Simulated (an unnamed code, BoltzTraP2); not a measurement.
# SnBr2: deformation potentials from strained cells

Wanted: volume and shear deformation potentials of SnBr2, with elastic constants from the same runs. The cell was relaxed beforehand at this level; its volume lies 2.5 % under that of the starting entry.

Program: the unnamed code. Level of theory: DFT PBEsol, scalar-relativistic, plane waves, PAW. Results are calculated unless marked as measured.

## (1) The starting structure

It takes space group P-3m1 (No. 164, trigonal). Conventional cell: a = 4.285 Å, b = 4.285 Å, c = 6.535 Å, α = 90.00°, β = 90.00°, γ = 120.00°. Nearest to Sn lie 6 Br at 2.98 Å. Nearest to Br lie 3 Sn at 2.98 Å. Farther neighbours and most contacts between anions are not listed.

## (2) Tight relaxation

The runs that follow take small differences, which need a base closer to rest than an ordinary relaxation gives.

Contents of input.yaml:

```yaml
crystal:
  lattice:
    - [4.284954185, 0.0, 0.0]
    - [-2.1424770925, 3.7108791782, 0.0]
    - [0.0, 0.0, 6.5346409999]
  atoms:
    - { symbol: Sn, position: [0.0, 0.0, 0.5] }
    - { symbol: Br, position: [0.6666666667, 0.3333333333, 0.2457101607] }
    - { symbol: Br, position: [0.3333333333, 0.6666666667, 0.7542898393] }
kpoints:
  mp_grid: { grid: [9, 9, 4] }
hamiltonian:
  xc: pbesol
scf:
  occupations: { method: fixed }
output:
  forces: true
  stress: true
  eigenvalues: true
  write_density: true
  write_potential: true
  elf: true
  volumetric_format: npy
relax:
  adjacent_minimum: "off"
  f_tol: 0.001
  max_steps: 60
  cell: { stress_tol: 0.01 }
```

On the command line:

```sh
$ dft run input.yaml --threads 2 --pin off --max-ram 5120MiB --backend cpu --events-out ev --progress --plain --runs-dir out
```

Numbers of over 12 decimals in the logs are rounded to 6 here.

The log of the run:

```text
Engine: dft, aarch64-unknown-linux-gnu
Pseudopotentials: kind: paw
Pseudopotential: Sn, paw, valence charge 14, recommended cutoff 420 eV (normal), Sn.paw
Pseudopotential: Br, paw, valence charge 7, recommended cutoff 420 eV (normal), Br.paw
Functional definition: PBEsol
  exchange = pbesol_x
  correlation = pbesol_c
Crystal: 3 atoms, lattice volume = 103.907 Å³
[...]
F+E_penalty+E_count = -11424.91993963 eV   max|allowed force component| = 4.770e-4 eV/Å   (the final SCF, on the basis selected at the relaxed cell)
  cell:  # Å, volume = 103.8809 Å³
    - [4.284776, 0.0, 0.0]
    - [-2.142388, 3.710724, 0]
    - [0.0, 0, 6.533543]
  atoms:
    - { symbol: Sn, position: [0, 0.0, 0.500000] }
    - { symbol: Br, position: [0.666667, 0.333333, 0.245725] }
    - { symbol: Br, position: [0.333333, 0.666667, 0.754275] }
[key lines of the parts left out:]
SCF converged after 8 iterations
Free energy (F): -11424.919940 eV
Fermi energy:    3.433840 eV
P = ⅓ Tr σ = -0.0002 GPa (-0.002 kbar)
```

Run time: 7.9 s. Hardware: 2 threads of Arm Neoverse V2, shared host; peak memory 0.39 GiB; 15 s of CPU time.

Little changed from the start: no atom moved by 0.005 Å and no cell edge by 0.1 %.

Numbers from this step:

| Property | Result |
| --- | --- |
| free energy | -11424.9199 eV |
| pressure | -2.25e-4 GPa |
| energy per atom | -3808.3066 eV |
| volume per atom | 34.63 Å³ |
| VBM k | 0.3333, 0.3333, -0.5 |
| CBM k | 0, 0, -0.5 |
| gap on the ground-state mesh | 1.785 eV |
| direct gap on the ground-state mesh | 1.996 eV |

## (3) Curvature at the band edges

The curvature is taken from levels at small steps around each extremum, in 13 directions and at two step lengths.

Contents of input.yaml:

```yaml
crystal:
  lattice:
    - [4.2847755372, 0.0, 0.0]
    - [-2.1423877686, 3.7107244647, 0.0]
    - [0.0, 0.0, 6.5335431391]
  atoms:
    - { symbol: Sn, position: [0.0, 0.0, 0.5] }
    - { symbol: Br, position: [0.6666666667, 0.3333333333, 0.2457250818] }
    - { symbol: Br, position: [0.3333333333, 0.6666666667, 0.7542749182] }
kpoints:
  mp_grid: { grid: [9, 9, 4] }
hamiltonian:
  xc: pbesol
scf:
  occupations: { method: gaussian, width: 0.01 }
  n_extra_bands: 9
output:
  eigenvalues: true
  eigenstates:
    kpoints:
      - [0.0, 0.0, -0.5]
      - [0.005455546, -0.002727773, -0.5]
      - [0.0, 0.004724641, -0.5]
      - [0.0, 0.0, -0.491681235]
      - [0.003857653, 0.001411999, -0.5]
      - [0.003857653, -0.005269652, -0.5]
      - [0.003857653, -0.001928827, -0.494117745]
      - [0.003857653, -0.001928827, -0.505882255]
      [... 151 more points cut here ...]
checkpoint:
  read: start.run
  write: ck
  compress: false
  write_wavefunctions: false
  write_every: 100000
```

The log of the run:

```text
Warning: checkpoint.read: basis.xc_grid differs: saved 2, current 1 (points along each axis for each point of the dense box; where the key is left out runs that use forces, runs that use the stress, dielectric runs by a finite field, finite-displacement phonons, runs of phonons.displacement_patterns under a GGA or a meta-GGA, phonons by method: dfpt, dielectric runs by the response, runs on support functions, runs on [...]
[...]
--- Band table (eV; the first three rows and the last of 43) ---
  k-point 0: bands = [... 10 lower, 1.6091, 1.6091, 1.9677, 2.2616, 5.4753, 6.9632, 6.9632, 10.1813, ... 5 higher]
  k-point 1: bands = [... 10 lower, 1.5107, 1.6779, 1.6779, 2.8756, 5.3568, 6.8984, 6.8984, 10.4611, ... 5 higher]
  k-point 2: bands = [... 10 lower, 1.4825, 1.7164, 1.7164, 3.2232, 5.2193, 6.8360, 6.8360, 10.7802, ... 5 higher]
  k-point 42: bands = [... 10 lower, 0.1587, 1.8059, 1.8059, 3.4338, 6.8965, 6.8965, 7.7645, 11.1271, ... 5 higher]
[key lines of the parts left out:]
SCF converged after 3 iterations
Free energy (F): -11424.920017 eV
Fermi energy:    4.326594 eV
```

Run time: 8.2 s. Hardware: 2 threads; peak memory 0.42 GiB; 16 s of CPU time.

Numbers from this step:

```yaml
free_energy: -11424.9200 eV
energy_per_atom: -3808.3067 eV
gap: 1.786 eV
least_direct_gap_at_the_extrema: 1.996 eV
```

Principal masses from central differences at 0.008 and 0.03 1/Å; none where several bands meet, where no mass tensor could be fitted or where the gap at the point is too small for a parabola. Band extrema:

```
      band          point      k1      k2       k3  valleys in the zone  degeneracy  E - E_VBM (eV)  direct gap there (eV)  m1 (m_e)  m2 (m_e)  m3 (m_e)  DOS mass of one valley (m_e)  conductivity mass (m_e)  non-parabolicity (1/eV)
conduction              A       0       0     -0.5                    1           1           1.786                  1.996     0.289     0.289      1.19                         0.464                    0.387                        -
   valence              H  0.3333  0.3333     -0.5                    2           1               0                  3.463     0.874     0.874     0.946                         0.897                    0.896                        -
   valence  (0,0.25,-0.2)  0.0019  0.2468  -0.1958                    6           1         -0.1381                  2.613     0.533      1.37       5.8                          1.62                     1.08                        -
```

The refined gap is 1.786 eV, within a few meV of the value on the ground-state mesh.

## (4) Strained cell: uniform, +0.5 %

Uniform scaling of the cell gives the volume potentials and the stiffness against it.

The cell differs from the one that the last finished run ended in (a 4.285 → 4.306 Å, b 4.285 → 4.306 Å, c 6.534 → 6.566 Å).

Contents of input.yaml:

```yaml
crystal:
  lattice:
    - [4.3061994148, 0.0, 0.0]
    - [-2.1530997074, 3.729278087, 0.0]
    - [0.0, 0.0, 6.5662108548]
  atoms:
    - { symbol: Sn, position: [0.0, 0.0, 0.5] }
    - { symbol: Br, position: [0.6666666667, 0.3333333333, 0.2457250818] }
    - { symbol: Br, position: [0.3333333333, 0.6666666667, 0.7542749182] }
kpoints:
  mp_grid: { grid: [6, 6, 4] }
hamiltonian:
  xc: pbesol
scf:
  occupations: { method: gaussian, width: 0.01 }
  n_extra_bands: 6
output:
  forces: true
  stress: true
  eigenvalues: true
  eigenstates: { kpoints: [[0.0, 0.0, 0.5], [0.333333333, 0.333333333, 0.5]] }
  write_potential: true
  volumetric_format: npy
relax:
  adjacent_minimum: "off"
  f_tol: 0.002
  max_steps: 30
```

The log of the run:

```text
[...]
k-point 23: bands = [... 10 lower, 0.0564, 1.6670, 1.6670, 3.2779, 6.7947, 6.7947, 7.5974, 10.9865, ... 2 higher]
--- Relaxed structure (4 steps of the walk, 4 accepted, 0 SCFs on fresh bases) ---
  F+E_penalty+E_count = -11424.91902382 eV   max|allowed force component| = 3.937e-4 eV/Å
  atoms:
    - { symbol: Sn, position: [0, 0, 0.5] }
    - { symbol: Br, position: [0.666667, 0.333333, 0.248779] }
    - { symbol: Br, position: [0.333333, 0.666667, 0.751221] }
[key lines of the parts left out:]
SCF converged after 3 iterations
Free energy (F): -11424.919024 eV
Fermi energy:    4.166020 eV
P = ⅓ Tr σ = -0.1434 GPa (-1.434 kbar)
```

It took 5.7 s on 2 threads; peak memory 0.37 GiB; 11 s of CPU time.

Relaxation path:

```
step  energy less that of the first step (eV)  largest force component (eV/Å)
   1                                   0.0000                          0.0778
   2                                  -0.0014                          0.0279
   3                                  -0.0016                          0.0004
   4                                  -0.0016                          0.0004
```

The run keeps the 12 symmetry operations that it works with, so distortions that break them were not tested.

The atoms that moved most (Å):

```
atom     dx     dy      dz  length
 Br2  0.000  0.000   0.020   0.020
 Br3  0.000  0.000  -0.020   0.020
```

The relaxed structure:

```xyz
3
Lattice="4.3062 0.0000 0.0000 -2.1531 3.7293 0.0000 0.0000 0.0000 6.5662" Properties=species:S:1:pos:R:3 pbc="T T T"
Sn    0.0000    0.0000    3.2831
Br    2.1531    1.2431    1.6335
Br    0.0000    2.4862    4.9327
```

From the run's Fermi level; bands 1 to 14 are filled. Levels at the listed points:

```
    k1      k2   k3  band 12 (eV)  band 13 (eV)  band 14 (eV)  band 15 (eV)  band 16 (eV)  band 17 (eV)
     0       0  0.5         -2.61         -2.61        -1.148         0.888         2.499         2.499
0.3333  0.3333  0.5        -2.499        -2.499       -0.8881         2.629         2.629         3.431
```

The pressure is -0.14 GPa.

From the first step to the last the energy fell by 0.002 eV, and the largest move was 0.020 Å (Br2 and 1 other atom alike).

## (5) Strained cell: uniform, -0.5 %

The opposite sign, so that central differences cancel the even orders.

The cell differs from the one that the last finished run ended in (a 4.306 → 4.263 Å, b 4.306 → 4.263 Å, c 6.566 → 6.501 Å).

Edit input.yaml of step 4 so:

```diff
@@ -2,5 +2,5 @@
   lattice:
-    - [4.3061994148, 0.0, 0.0]
-    - [-2.1530997074, 3.729278087, 0.0]
-    - [0.0, 0.0, 6.5662108548]
+    - [4.2633516595, 0.0, 0.0]
+    - [-2.1316758297, 3.6921708424, 0.0]
+    - [0.0, 0.0, 6.5008754234]
   atoms:
```

The log of the run:

```text
[...]
Crystal: 3 atoms, lattice volume = 102.330 Å³
Basis set: ecut = 420 eV, 1959 PW (Γ), exchange–correlation on 60×60×90 points (8 copies of the dense FFT grid, shifted against one another)
Bands: 20, of which v1, the nominal top of the filled ones, is band 14 counted from 1 (13 counted from 0)
Symmetry: 12 space group operations
[...]
k-point 23: bands = [... 10 lower, 0.2635, 1.9502, 1.9502, 3.5929, 6.9976, 6.9976, 7.9313, 11.2735, ... 2 higher]
--- Relaxed structure (4 steps of the walk, 4 accepted, 0 SCFs on fresh bases) ---
  F+E_penalty+E_count = -11424.91902149 eV   max|allowed force component| = 5.004e-4 eV/Å
  atoms:
    - { symbol: Sn, position: [0, 0, 0.500000] }
    - { symbol: Br, position: [0.666667, 0.333333, 0.242591] }
    - { symbol: Br, position: [0.333333, 0.666667, 0.757409] }
[key lines of the parts left out:]
SCF converged after 3 iterations
Free energy (F): -11424.919021 eV
Fermi energy:    4.490676 eV
P = ⅓ Tr σ = 0.1498 GPa (1.498 kbar)
```

The job ended after 5.7 s (2 threads; peak memory 0.36 GiB; 11 s of CPU time).

The steps of the relaxation:

```
step  energy less that of the first step (eV)  largest force component (eV/Å)
   1                                   0.0000                          0.0835
   2                                  -0.0014                          0.0371
   3                                  -0.0017                          0.0005
   4                                  -0.0017                          0.0005
```

Forces are held to the 12 operations that the run works with; a distortion that breaks them can't arise in this run.

The atoms that moved most (Å):

```
atom     dx     dy      dz  length
 Br3  0.000  0.000   0.020   0.020
 Br2  0.000  0.000  -0.020   0.020
```

The relaxed structure:

```xyz
3
Lattice="4.2634 0.0000 0.0000 -2.1317 3.6922 0.0000 0.0000 0.0000 6.5009" Properties=species:S:1:pos:R:3 pbc="T T T"
Sn    0.0000    0.0000    3.2504
Br    2.1317    1.2307    1.5771
Br    0.0000    2.4614    4.9238
```

From the run's Fermi level; bands 1 to 14 are filled. Levels at the listed points:

```
    k1      k2   k3  band 12 (eV)  band 13 (eV)  band 14 (eV)  band 15 (eV)  band 16 (eV)  band 17 (eV)
     0       0  0.5        -2.609        -2.609        -1.057        0.8978          2.52          2.52
0.3333  0.3333  0.5        -2.541        -2.541       -0.8978         2.507         2.507         3.441
```

The pressure is 0.15 GPa.

## (6) Strained cell: along x, +0.5 %

A stretch along x gives the potentials and stresses for that axis.

The cell differs from the one that the last finished run ended in (a 4.263 → 4.306 Å, b 4.263 → 4.290 Å, c 6.501 → 6.534 Å).

Edit input.yaml of step 5 so:

```diff
@@ -2,5 +2,5 @@
   lattice:
-    - [4.2633516595, 0.0, 0.0]
-    - [-2.1316758297, 3.6921708424, 0.0]
-    - [0.0, 0.0, 6.5008754234]
+    - [4.3061994148, 0.0, 0.0]
+    - [-2.1530997074, 3.7107244647, 0.0]
+    - [0.0, 0.0, 6.5335431391]
   atoms:
```

The log of the run:

```text
[...]
Crystal: 3 atoms, lattice volume = 104.400 Å³
Basis set: ecut = 420 eV, 1999 PW (Γ), exchange–correlation on 60×60×90 points (8 copies of the dense FFT grid, shifted against one another)
Bands: 20, of which v1, the nominal top of the filled ones, is band 14 counted from 1 (13 counted from 0)
Symmetry: 4 space group operations
[...]
k-point 46: bands = [... 10 lower, 0.5853, 1.3489, 1.7198, 3.1295, 6.5417, 7.3736, 7.6489, 9.5614, ... 2 higher]
--- Relaxed structure (3 steps of the walk, 3 accepted, 0 SCFs on fresh bases) ---
  F+E_penalty+E_count = -11424.91952518 eV   max|allowed force component| = 1.104e-3 eV/Å
  atoms:
    - { symbol: Sn, position: [0, 0.0, 0.5] }
    - { symbol: Br, position: [0.666136, 0.332272, 0.246668] }
    - { symbol: Br, position: [0.333864, 0.667728, 0.753332] }
[key lines of the parts left out:]
SCF converged after 4 iterations
Free energy (F): -11424.919525 eV
Fermi energy:    4.271395 eV
P = ⅓ Tr σ = -0.0631 GPa (-0.631 kbar)
```

Wall time 8.3 s (2 threads); peak memory 0.39 GiB.

Step by step:

```
step  energy less that of the first step (eV)  largest force component (eV/Å)
   1                                   0.0000                          0.0237
   2                                  -0.0002                          0.0091
   3                                  -0.0002                          0.0011
```

Forces are held to the 4 operations that the run works with; a distortion that breaks them can't arise in this run.

The relaxed structure:

```xyz
3
Lattice="4.3062 0.0000 0.0000 -2.1531 3.7107 0.0000 0.0000 0.0000 6.5335" Properties=species:S:1:pos:R:3 pbc="T T T"
Sn    0.0000    0.0000    3.2668
Br    2.1531    1.2330    1.6116
Br    0.0000    2.4778    4.9219
```

From the run's Fermi level; bands 1 to 14 are filled. Levels at the listed points:

```
    k1      k2   k3  band 12 (eV)  band 13 (eV)  band 14 (eV)  band 15 (eV)  band 16 (eV)  band 17 (eV)
     0       0  0.5        -2.617        -2.604         -1.12        0.8874         2.493         2.509
0.3333  0.3333  0.5        -2.508        -2.504       -0.8874         2.586         2.605         3.432
```

## (7) Strained cell: along x, -0.5 %

The opposite sign, so that central differences cancel the even orders.

The cell differs from the one that the last finished run ended in (a 4.306 → 4.263 Å, b 4.290 → 4.279 Å, γ 120.1 → 119.9°).

Edit input.yaml of step 6 so:

```diff
@@ -2,4 +2,4 @@
   lattice:
-    - [4.3061994148, 0.0, 0.0]
-    - [-2.1530997074, 3.7107244647, 0.0]
+    - [4.2633516595, 0.0, 0.0]
+    - [-2.1316758297, 3.7107244647, 0.0]
     - [0.0, 0.0, 6.5335431391]
```

The log of the run:

```text
[...]
Crystal: 3 atoms, lattice volume = 103.361 Å³
Basis set: ecut = 420 eV, 1987 PW (Γ), exchange–correlation on 60×60×90 points (8 copies of the dense FFT grid, shifted against one another)
Bands: 20, of which v1, the nominal top of the filled ones, is band 14 counted from 1 (13 counted from 0)
Symmetry: 4 space group operations
[...]
k-point 46: bands = [... 10 lower, 0.6615, 1.4171, 1.7936, 3.2119, 6.6180, 7.4328, 7.7449, 9.6304, ... 2 higher]
--- Relaxed structure (3 steps of the walk, 3 accepted, 0 SCFs on fresh bases) ---
  F+E_penalty+E_count = -11424.91951495 eV   max|allowed force component| = 1.196e-3 eV/Å
  atoms:
    - { symbol: Sn, position: [0, 0, 0.5] }
    - { symbol: Br, position: [0.667199, 0.334399, 0.244711] }
    - { symbol: Br, position: [0.332801, 0.665601, 0.755289] }
[key lines of the parts left out:]
SCF converged after 4 iterations
Free energy (F): -11424.919515 eV
Fermi energy:    4.381737 eV
P = ⅓ Tr σ = 0.0584 GPa (0.584 kbar)
```

Wall time 8.3 s (2 threads); peak memory 0.39 GiB; 16 s of CPU time.

Step by step:

```
step  energy less that of the first step (eV)  largest force component (eV/Å)
   1                                   0.0000                          0.0263
   2                                  -0.0002                          0.0109
   3                                  -0.0002                          0.0012
```

Forces are held to the 4 operations that the run works with; a distortion that breaks them can't arise in this run.

Final coordinates:

```
Sn Br
1.0
     4.26335    0.00000    0.00000
    -2.13168    3.71072    0.00000
     0.00000    0.00000    6.53354
Sn Br
1 2
Direct
  0.00000 0.00000 0.50000
  0.66720 0.33440 0.24471
  0.33280 0.66560 0.75529
```

From the run's Fermi level; bands 1 to 14 are filled. Levels at the listed points:

```
    k1      k2   k3  band 12 (eV)  band 13 (eV)  band 14 (eV)  band 15 (eV)  band 16 (eV)  band 17 (eV)
     0       0  0.5        -2.614        -2.601        -1.085        0.8984          2.51         2.527
0.3333  0.3333  0.5        -2.536        -2.532       -0.8985         2.532         2.552         3.443
```

## (8) Strained cell: along z, +0.5 %

A stretch along z gives the potentials and stresses for that axis.

The cell differs from the one that the last finished run ended in (a 4.263 → 4.285 Å, c 6.534 → 6.566 Å; other edges change by under 0.2 %).

Edit input.yaml of step 7 so:

```diff
@@ -2,5 +2,5 @@
   lattice:
-    - [4.2633516595, 0.0, 0.0]
-    - [-2.1316758297, 3.7107244647, 0.0]
-    - [0.0, 0.0, 6.5335431391]
+    - [4.2847755372, 0.0, 0.0]
+    - [-2.1423877686, 3.7107244647, 0.0]
+    - [0.0, 0.0, 6.5662108548]
   atoms:
```

The log of the run:

```text
[...]
Crystal: 3 atoms, lattice volume = 104.400 Å³
Basis set: ecut = 420 eV, 1995 PW (Γ), exchange–correlation on 60×60×90 points (8 copies of the dense FFT grid, shifted against one another)
Bands: 20, of which v1, the nominal top of the filled ones, is band 14 counted from 1 (13 counted from 0)
Symmetry: 12 space group operations
[...]
k-point 23: bands = [... 10 lower, 0.1196, 1.7471, 1.7471, 3.3763, 6.8519, 6.8519, 7.7190, 11.0760, ... 2 higher]
--- Relaxed structure (3 steps of the walk, 3 accepted, 0 SCFs on fresh bases) ---
  F+E_penalty+E_count = -11424.91965622 eV   max|allowed force component| = 8.168e-5 eV/Å
  atoms:
    - { symbol: Sn, position: [0, 0, 0.500000] }
    - { symbol: Br, position: [0.666667, 0.333333, 0.246861] }
    - { symbol: Br, position: [0.333333, 0.666667, 0.753139] }
[key lines of the parts left out:]
SCF converged after 4 iterations
Free energy (F): -11424.919656 eV
Fermi energy:    4.274996 eV
P = ⅓ Tr σ = -0.0227 GPa (-0.227 kbar)
```

Wall time 4.8 s (2 threads); peak memory 0.36 GiB.

From the run's Fermi level; bands 1 to 14 are filled. Levels at the listed points:

```
    k1      k2   k3  band 12 (eV)  band 13 (eV)  band 14 (eV)  band 15 (eV)  band 16 (eV)  band 17 (eV)
     0       0  0.5        -2.607        -2.607        -1.113        0.8986         2.516         2.516
0.3333  0.3333  0.5        -2.528        -2.528       -0.8987         2.577         2.577         3.444
```

[end of part 1 of 2]

[Launcher and loader lines and one remark on files are left out of these logs.]

[Logs are printed without paths, hosts, clocks, repeated set-up lines and the standing remarks that a program may print on its own settings, such as how far it seeks lower states.]

[Hosts, paths, dates, database ids (printed as entryN), source tags and the programs' standing remarks are cut or masked in the printed files.]
